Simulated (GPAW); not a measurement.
# Bands by layer and vacuum level of monolayer P, strain -4 %

How far below the vacuum do the levels of monolayer P, strain -4 % lie, and where along the normal do they sit?

Main program and level: GPAW 26.7.0; DFT, PBEsol, PAW datasets of GPAW, plane waves, scalar-relativistic.

## Step 1: The structure

The cell holds 4 atoms: 4 P. Its edges and angles: a = 4.204 Å, b = 3.184 Å, c = 17.131 Å, α = 90.0°, β = 90.0°, γ = 90.0°. It derives from P. How the cell was made: sheets cut from a layered crystal; 1 sheet; biaxial strain (%): -4. Regions: L1, 2 atoms (2 P); L2, 2 atoms (2 P). Vacuum lies along c.

As a file:

```xyz
4
Lattice="4.2041 0.0000 0.0000 0.0000 3.1837 0.0000 0.0000 0.0000 17.1308" Properties=species:S:1:pos:R:3
P     1.7629    0.0000    9.6308
P     0.3392    1.5919    9.6308
P     3.8649    1.5919    7.5000
P     2.4413    0.0000    7.5000
```

## Step 2: Relaxation

The cut or typed positions aren't at rest, and spectra shift with geometry, so the relaxation comes first.

Input file run.py:

```python
import json
import numpy as np
from ase import Atoms
from ase.parallel import paropen
from gpaw import GPAW, PW, FermiDirac, Mixer, MixerDif, setup_paths
from ase.constraints import FixAtoms
from ase.optimize import BFGS

setup_paths.insert(0, '.')
atoms = Atoms(['P', 'P', 'P', 'P'],
              cell=[[4.204128, 0.0, 0.0], [0.0, 3.183744, 0.0], [0.0, 0.0, 17.130768]],
              scaled_positions=[[0.41932, 0.0, 0.562191], [0.08068, 0.5, 0.562191], [0.91932, 0.5, 0.437809], [0.58068, 0.0, 0.437809]],
              pbc=(True, True, True))
params = dict(mode=PW(420),
              xc='PBEsol',
              kpts={'size': (6, 8, 1), 'gamma': True},
              occupations=FermiDirac(0.02),
              nbands=-8,
              maxiter=200,
              txt='gs.txt',
              mixer=Mixer(0.05, 8, 80))
atoms.calc = calc = GPAW(**params)
opt = BFGS(atoms, trajectory='relax.traj', logfile='relax.log')
done = opt.run(fmax=0.03, steps=45)
atoms.get_potential_energy()
ef = calc.get_fermi_level()
nk, ns = len(calc.get_ibz_k_points()), calc.get_number_of_spins()
out = dict(free=atoms.get_potential_energy(force_consistent=True), ef=ef, nel=calc.get_number_of_electrons(), cell=atoms.cell[:], frac=atoms.get_scaled_positions(wrap=False),
           eig=[[calc.get_eigenvalues(k, s) for k in range(nk)] for s in range(ns)], forces=atoms.get_forces(apply_constraint=False), done=bool(done))
out['v'] = calc.get_electrostatic_potential().mean(axis=(0, 1))
with paropen('out.json', 'w') as f:
    json.dump(out, f, default=lambda a: a.tolist())
```

Launch:

```console
$ gpaw-setup -f PBEsol P > setup.log
$ OMP_NUM_THREADS=1 mpirun -n 2 gpaw python run.py > run.log
```

Then come: layer-resolved bands, DOS and potential. Settings of the main run: cutoff 420 eV, 6×8×1 k-mesh, Fermi-Dirac occupations, smearing width 0.02 eV, gpaw pw, DOS method Gaussian, spectral half width 0.1 eV, supercell matrix ([1, 0, 0], [0, 1, 0], [0, 0, 1]), primitive lattice ([4.204128, 0.0, 0.0], [0.0, 3.183744, 0.0], [0.0, 0.0, 17.130768]) Å, weights of the smooth orbitals' Fourier coefficients, renormalised.

**Question.** What will these runs give for the work function?

The Fermi level of monolayer P, strain -4 % lies 4.54 eV below the vacuum. The k-mesh shows a small opening between filled and empty bands, but along the path they come within 0.05 eV of each other or close in steeply between the sampled points, which is below what this mesh and smearing resolve, so no gap is quoted; energies count from the top of the filled bands on the mesh, a little under the Fermi level. The strain counts from the parent's lattice, not from this functional's own.

* work function: 4.54 eV

Small or evenly spaced maxima in the DOS and spectra can be ripples of the k-mesh.

Wall times of the underlying runs (GPAW, PBEsol, P, 4 atoms, k-mesh 6×8×1, cutoff 420 eV), all on 2 MPI ranks of Intel Xeon at 2.80GHz (Skylake/Cascade Lake), shared host:

| run | wall time |
| --- | --- |
| relaxation | 80 s |
| SCF and bands | 58 s |

[Logs are printed without paths, hosts, clocks, repeated set-up lines and the standing remarks that a program may print on its own settings, such as how far it seeks lower states.]

[Hosts, paths, dates, database ids (printed as entryN), source tags and the programs' standing remarks are cut or masked in the printed files.]

[Maps of the electrostatic potential energy from the unnamed code leave out the sawtooth potential of an applied field or a dipole correction, so their vacuum need not be flat; work functions include it.]
